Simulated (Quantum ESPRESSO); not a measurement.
# Angle-resolved view of the (001) face of hcp Mg (6-atom slab), part 2 of 6

Wanted: the bands by layer, the work function or ionisation potential, and valence spectra of the (001) face of hcp Mg (6-atom slab).

From the literature, measured:
- Work function, clean Mg(0001) work function: 3.84 eV (clean Mg surface, quoted literature value; literature value quoted for comparison; surface orientation of the measured sample not stated explicitly). Quoted in “O adsorption and incipient oxidation of the Mg(0001) surface”, 2003, arxiv:cond-mat/0307038.
- Relaxation, expansion of first interlayer distance relative to bulk spacing: 1.7 % (clean Mg(0001), quoted literature value; literature value quoted for comparison; temperature not stated). Quoted in “O adsorption and incipient oxidation of the Mg(0001) surface”, 2003, arxiv:cond-mat/0307038.

Quantum ESPRESSO 7.5; DFT, PBEsol, plane waves, ultrasoft GBRV pseudopotentials, scalar-relativistic.

So far. Step 2 (The crystal that the slab is cut from: self-consistent …): The run ends at a pressure of -1.16 GPa.

## Step 3: The crystal that the slab is cut from: levels for the DOS

The levels for the density of states are solved on the fixed potential, without another SCF cycle.

nscf.in

```
&control
  calculation = 'nscf'
  prefix = 'pes'
  outdir = './tmp'
  pseudo_dir = './pp'
  verbosity = 'high'
/
&system
  ibrav = 0
  nat = 2
  ntyp = 1
  ecutwfc = 40.0
  ecutrho = 200.0
  occupations = 'smearing'
  nbnd = 22
  smearing = 'fd'
  degauss = 0.00367
/
&electrons
  conv_thr = 1.2e-08
  mixing_beta = 0.5
  electron_maxstep = 120
  diago_full_acc = .true.
/
ATOMIC_SPECIES
Mg 24.3050 mg_pbesol_v1.4.uspp.F.UPF
CELL_PARAMETERS angstrom
 3.209300000 0.000000000 0.000000000
 -1.604650000 2.779335328 0.000000000
 0.000000000 0.000000000 5.210300000
ATOMIC_POSITIONS crystal
Mg 0.666666667 0.333333333 0.750000000
Mg 0.333333333 0.666666667 0.250000000
K_POINTS automatic
18 18 10 0 0 0
```

Launch:

```console
> OMP_NUM_THREADS=1 mpirun -n 4 pw.x -nk 4 -in nscf.in > nscf.out
```

Output:

```text
[banner, memory and clock lines left out]
Program PWSCF v.7.5 starts

          URL

     Atomic positions and unit cell read from directory:
     ./tmp/pes.save/

     Message from routine setup:
     using ibrav=0 with symmetry is DISCOURAGED, use correct ibrav instead

     G-vector sticks info

     bravais-lattice index     =            0
     lattice parameter (alat)  =       6.0647  a.u.
     unit-cell volume          =     313.6249 (a.u.)^3
     number of atoms/cell      =            2
     number of atomic types    =            1
     number of electrons       =        20.00
     number of Kohn-Sham states=           22
     kinetic-energy cutoff     =      40.0000  Ry
     charge density cutoff     =     200.0000  Ry
     Exchange-correlation= SLA  PW   PSX  PSC
                           (   1   4  10   8   0   0   0)

     celldm(1)=   6.064698  celldm(2)=   0.000000  celldm(3)=   0.000000
     celldm(4)=   0.000000  celldm(5)=   0.000000  celldm(6)=   0.000000

     crystal axes: (cart. coord. in units of alat)
               a(1) = (   1.000000   0.000000   0.000000 )
               a(2) = (  -0.500000   0.866025   0.000000 )
               a(3) = (   0.000000   0.000000   1.623500 )

     reciprocal axes: (cart. coord. in units 2 pi/alat)
               b(1) = (  1.000000  0.577350 -0.000000 )
               b(2) = (  0.000000  1.154701  0.000000 )
               b(3) = (  0.000000 -0.000000  0.615953 )

     PseudoPot. # 1 for Mg read from file:
     ./pp/mg_pbesol_v1.4.uspp.F.UPF
     Pseudo is Ultrasoft, Zval = 10.0
     Generated by new atomic code, or converted to UPF format
     Using radial grid of  821 points,  7 beta functions with:
                l(1) =   0
                l(2) =   0
                l(3) =   0
                l(4) =   1
                l(5) =   1
                l(6) =   2
                l(7) =   2
     Q(r) pseudized with  8 coefficients,  rinner =    1.200   1.200   1.200
                                                       1.200   1.200

     atomic species   valence    mass     pseudopotential
     Mg               10.00    24.30500     Mg( 1.00)

     24 Sym. Ops., with inversion, found (12 have fractional translation)

                                    s                        frac. trans.

      isym =  1     identity

 cryst.   s( 1) = (     1          0          0      )
                  (     0          1          0      )
                  (     0          0          1      )

 cart.    s( 1) = (  1.0000000  0.0000000  0.0000000 )
                  (  0.0000000  1.0000000  0.0000000 )
                  (  0.0000000  0.0000000  1.0000000 )

      isym =  2     180 deg rotation - cart. axis [0,0,1]

 cryst.   s( 2) = (    -1          0          0      )    f =(  0.0000000 )
                  (     0         -1          0      )       (  0.0000000 )
                  (     0          0          1      )       ( -0.5000000 )

 cart.    s( 2) = ( -1.0000000  0.0000000  0.0000000 )    f =(  0.0000000 )
                  (  0.0000000 -1.0000000  0.0000000 )       (  0.0000000 )
                  (  0.0000000  0.0000000  1.0000000 )       ( -0.8117502 )

      isym =  3     180 deg rotation - cart. axis [0,1,0]

 cryst.   s( 3) = (    -1          0          0      )    f =( -0.0000000 )
                  (     1          1          0      )       (  0.0000000 )
                  (     0          0         -1      )       ( -0.5000000 )

 cart.    s( 3) = ( -1.0000000  0.0000000  0.0000000 )    f =( -0.0000000 )
                  (  0.0000000  1.0000000  0.0000000 )       (  0.0000000 )
                  (  0.0000000  0.0000000 -1.0000000 )       ( -0.8117502 )

      isym =  4     180 deg rotation - cart. axis [1,0,0]

 cryst.   s( 4) = (     1          0          0      )
                  (    -1         -1          0      )
                  (     0          0         -1      )

 cart.    s( 4) = (  1.0000000  0.0000000  0.0000000 )
                  (  0.0000000 -1.0000000  0.0000000 )
                  (  0.0000000  0.0000000 -1.0000000 )

      isym =  5      60 deg rotation - cryst. axis [0,0,1]

 cryst.   s( 5) = (     1          1          0      )    f =( -0.0000000 )
                  (    -1          0          0      )       (  0.0000000 )
                  (     0          0          1      )       ( -0.5000000 )

 cart.    s( 5) = (  0.5000000 -0.8660254  0.0000000 )    f =( -0.0000000 )
                  (  0.8660254  0.5000000  0.0000000 )       (  0.0000000 )
                  (  0.0000000  0.0000000  1.0000000 )       ( -0.8117502 )

      isym =  6      60 deg rotation - cryst. axis [0,0,-1]

 cryst.   s( 6) = (     0         -1          0      )    f =( -0.0000000 )
                  (     1          1          0      )       (  0.0000000 )
                  (     0          0          1      )       ( -0.5000000 )

 cart.    s( 6) = (  0.5000000  0.8660254  0.0000000 )    f =( -0.0000000 )
                  ( -0.8660254  0.5000000  0.0000000 )       (  0.0000000 )
                  (  0.0000000  0.0000000  1.0000000 )       ( -0.8117502 )

      isym =  7     120 deg rotation - cryst. axis [0,0,1]

 cryst.   s( 7) = (     0          1          0      )
                  (    -1         -1          0      )
                  (     0          0          1      )

 cart.    s( 7) = ( -0.5000000 -0.8660254  0.0000000 )
                  (  0.8660254 -0.5000000  0.0000000 )
                  (  0.0000000  0.0000000  1.0000000 )

      isym =  8     120 deg rotation - cryst. axis [0,0,-1]

 cryst.   s( 8) = (    -1         -1          0      )
                  (     1          0          0      )
                  (     0          0          1      )

 cart.    s( 8) = ( -0.5000000  0.8660254  0.0000000 )
                  ( -0.8660254 -0.5000000  0.0000000 )
                  (  0.0000000  0.0000000  1.0000000 )

      isym =  9     180 deg rotation - cryst. axis [1,-1,0]

 cryst.   s( 9) = (     0         -1          0      )    f =(  0.0000000 )
[...]
cart.    s( 9) = (  0.5000000 -0.8660254  0.0000000 )    f =(  0.0000000 )
[...]
isym = 10     180 deg rotation - cryst. axis [2,1,0]

 cryst.   s(10) = (     1          1          0      )    f =(  0.0000000 )
[...]
cart.    s(10) = (  0.5000000  0.8660254  0.0000000 )    f =( -0.0000000 )
[...]
isym = 11     180 deg rotation - cryst. axis [0,1,0]

 cryst.   s(11) = (    -1         -1          0      )
[...]
cart.    s(11) = ( -0.5000000 -0.8660254  0.0000000 )
[...]
isym = 12     180 deg rotation - cryst. axis [1,1,0]

[...]
1.0000   1.0000   1.0000   0.0000   0.0000   0.0000   0.0000   0.0000
     0.0000   0.0000   0.0000   0.0000   0.0000   0.0000

          k = 0.0000 0.0000 0.0616 (  1328 PWs)   bands (ev):

   -70.4395 -70.4368 -37.4156 -37.3885 -37.3885 -37.3860 -37.3840 -37.3840
    -1.5495   2.7911   4.9469  16.1724  16.1724  16.2643  16.2643  16.4146
    18.6282  18.8539  19.8378  19.8378  20.1624  20.1624

     occupation numbers
     1.0000   1.0000   1.0000   1.0000   1.0000   1.0000   1.0000   1.0000
     1.0000   1.0000   0.9982   0.0000   0.0000   0.0000   0.0000   0.0000
     0.0000   0.0000   0.0000   0.0000   0.0000   0.0000

          k = 0.0000 0.0000 0.1232 (  1322 PWs)   bands (ev):

   -70.4393 -70.4370 -37.4134 -37.3882 -37.3881 -37.3881 -37.3843 -37.3843
    -1.3825   1.8907   6.1361  15.0053  16.3026  16.3026  16.3764  16.3764
    18.7056  18.7391  19.1925  19.1925  19.4600  19.4600

     occupation numbers
     1.0000   1.0000   1.0000   1.0000   1.0000   1.0000   1.0000   1.0000
     1.0000   1.0000   0.0000   0.0000   0.0000   0.0000   0.0000   0.0000
     0.0000   0.0000   0.0000   0.0000   0.0000   0.0000

          k = 0.0000 0.0000 0.1848 (  1310 PWs)   bands (ev):

   -70.4390 -70.4373 -37.4100 -37.3917 -37.3876 -37.3876 -37.3848 -37.3848
    -1.1050   1.0842   7.4238  13.4012  16.5067  16.5067  16.5524  16.5524
    18.6068  18.6068  18.7975  18.7975  18.8220  18.8993

     occupation numbers
     1.0000   1.0000   1.0000   1.0000   1.0000   1.0000   1.0000   1.0000
     1.0000   1.0000   0.0000   0.0000   0.0000   0.0000   0.0000   0.0000
     0.0000   0.0000   0.0000   0.0000   0.0000   0.0000

          k = 0.0000 0.0000 0.2464 (  1316 PWs)   bands (ev):

[...]
18.1607  18.1607  18.2663  18.2663  19.0029  19.0556

     occupation numbers
[...]
0.0000   0.0000   0.0000   0.0000   0.0000   0.0000

          k = 0.0000 0.0000-0.3080 (  1316 PWs)   bands (ev):

[...]
18.0015  18.0015  18.0015  18.0015  19.1107  19.1107

     occupation numbers
[...]
0.0000   0.0000   0.0000   0.0000   0.0000   0.0000

          k = 0.0000 0.0642 0.0000 (  1339 PWs)   bands (ev):

[...]
19.2563  19.2916  19.7246  19.7684  19.8560  20.1422

     occupation numbers
[...]
0.0000   0.0000   0.0000   0.0000   0.0000   0.0000

          k = 0.0000 0.0642 0.0616 (  1337 PWs)   bands (ev):

[...]
18.7968  19.1678  19.2401  19.5264  20.0308  20.5429

     occupation numbers
[...]
0.0000   0.0000   0.0000   0.0000   0.0000   0.0000

          k = 0.0000 0.0642 0.1232 (  1327 PWs)   bands (ev):

[...]
occupation numbers
[...]
k = 0.0000 0.0642 0.1848 (  1329 PWs)   bands (ev):

[...]
occupation numbers
[...]
k = 0.0000 0.0642 0.2464 (  1320 PWs)   bands (ev):

[...]
occupation numbers
[...]
k = 0.0000 0.0642-0.3080 (  1324 PWs)   bands (ev):

[...]
occupation numbers
[...]
k = 0.0000 0.1283 0.0000 (  1333 PWs)   bands (ev):

[...]
occupation numbers
[...]
k = 0.0000 0.1283 0.0616 (  1328 PWs)   bands (ev):

[...]
occupation numbers
[...]
k = 0.0000 0.1283 0.1232 (  1330 PWs)   bands (ev):

[...]
occupation numbers
[...]
k = 0.0000 0.1283 0.1848 (  1329 PWs)   bands (ev):

[...]
occupation numbers
[...]
k = 0.0000 0.1283 0.2464 (  1331 PWs)   bands (ev):

[...]
k = 0.0000 0.1283-0.3080 (  1332 PWs)   bands (ev):

[...]
k = 0.0000 0.1925 0.0000 (  1341 PWs)   bands (ev):

[...]
k = 0.0000 0.1925-0.3080 (  1330 PWs)   bands (ev):

[...]
k = 0.0000 0.2566-0.3080 (  1338 PWs)   bands (ev):

[...]
k = 0.0000 0.3208-0.3080 (  1336 PWs)   bands (ev):

[...]
k = 0.0000 0.3849-0.3080 (  1346 PWs)   bands (ev):

[...]
k = 0.0000 0.4491-0.3080 (  1342 PWs)   bands (ev):

[...]
k = 0.0000 0.5132-0.3080 (  1336 PWs)   bands (ev):

[...]
k = 0.0000-0.5774 0.0000 (  1336 PWs)   bands (ev):

[...]
k = 0.0000-0.5774 0.0616 (  1340 PWs)   bands (ev):

[...]
k = 0.0000-0.5774 0.1232 (  1346 PWs)   bands (ev):

[...]
k = 0.0000-0.5774 0.1848 (  1344 PWs)   bands (ev):

[...]
k = 0.0000-0.5774 0.2464 (  1348 PWs)   bands (ev):

[...]
k = 0.0000-0.5774-0.3080 (  1352 PWs)   bands (ev):

[...]
k = 0.0556 0.0962-0.3080 (  1324 PWs)   bands (ev):

[...]
k = 0.0556 0.1604-0.3080 (  1320 PWs)   bands (ev):

[...]
k = 0.0556 0.2245-0.3080 (  1328 PWs)   bands (ev):

[...]
k = 0.0556 0.2887-0.3080 (  1332 PWs)   bands (ev):

[...]
k = 0.0556 0.3528-0.3080 (  1344 PWs)   bands (ev):

[...]
k = 0.0556 0.4170-0.3080 (  1348 PWs)   bands (ev):

[...]
k = 0.0556 0.4811-0.3080 (  1344 PWs)   bands (ev):

[...]
k = 0.0556 0.5453-0.3080 (  1344 PWs)   bands (ev):

[...]
k = 0.1111 0.1925-0.3080 (  1320 PWs)   bands (ev):

[...]
k = 0.1111 0.2566 0.1848 (  1336 PWs)   bands (ev):

[...]
k = 0.1111 0.2566 0.2464 (  1334 PWs)   bands (ev):

[...]
occupation numbers
[...]
k = 0.1111 0.2566-0.3080 (  1334 PWs)   bands (ev):

[...]
occupation numbers
[...]
k = 0.1111 0.3208 0.0000 (  1327 PWs)   bands (ev):

[...]
occupation numbers
[...]
k = 0.1111 0.3208 0.0616 (  1335 PWs)   bands (ev):

[...]
occupation numbers
[...]
k = 0.1111 0.3208 0.1232 (  1338 PWs)   bands (ev):

[...]
occupation numbers
[...]
0.0000   0.0000   0.0000   0.0000   0.0000   0.0000

          k = 0.1111 0.3208 0.1848 (  1336 PWs)   bands (ev):

[...]
16.5609  17.7164  18.8994  19.3652  20.8660  22.7978

     occupation numbers
[...]
0.0000   0.0000   0.0000   0.0000   0.0000   0.0000

          k = 0.1111 0.3208 0.2464 (  1340 PWs)   bands (ev):

[...]
0.9414   2.0167   9.0381   9.9909  10.3075  11.5433  12.3556  13.7997
    17.2175  18.0332  19.2395  20.0482  20.9953  21.8121

     occupation numbers
     1.0000   1.0000   1.0000   1.0000   1.0000   1.0000   1.0000   1.0000
     1.0000   1.0000   0.0000   0.0000   0.0000   0.0000   0.0000   0.0000
     0.0000   0.0000   0.0000   0.0000   0.0000   0.0000

          k = 0.1111 0.3208-0.3080 (  1338 PWs)   bands (ev):

   -70.4370 -70.4370 -37.4062 -37.4062 -37.3935 -37.3935 -37.3900 -37.3900
     1.4271   1.4271   9.5236   9.5236  11.2176  11.2176  12.6463  12.6463
    17.7186  17.7186  20.1045  20.1045  21.1403  21.1403

     occupation numbers
     1.0000   1.0000   1.0000   1.0000   1.0000   1.0000   1.0000   1.0000
     1.0000   1.0000   0.0000   0.0000   0.0000   0.0000   0.0000   0.0000
     0.0000   0.0000   0.0000   0.0000   0.0000   0.0000

          k = 0.1111 0.3849 0.0000 (  1327 PWs)   bands (ev):

   -70.4375 -70.4360 -37.4070 -37.4051 -37.4017 -37.3945 -37.3902 -37.3886
     0.7205   5.7598   6.0050   7.2854   9.9840  11.762
```

Elapsed: 9.2 s, on 4 MPI ranks of Intel Xeon Platinum 8488C (Sapphire Rapids), shared host.

This step gave:

```
Fermi energy : 5.262 eV
```

(Part 2 of 6 ends here.)

[Logs are printed without paths, hosts, clocks, repeated set-up lines and the standing remarks that a program may print on its own settings, such as how far it seeks lower states.]

[Hosts, paths, dates, database ids (printed as entryN), source tags and the programs' standing remarks are cut or masked in the printed files.]

[Maps of the electrostatic potential energy from the unnamed code leave out the sawtooth potential of an applied field or a dipole correction, so their vacuum need not be flat; work functions include it.]
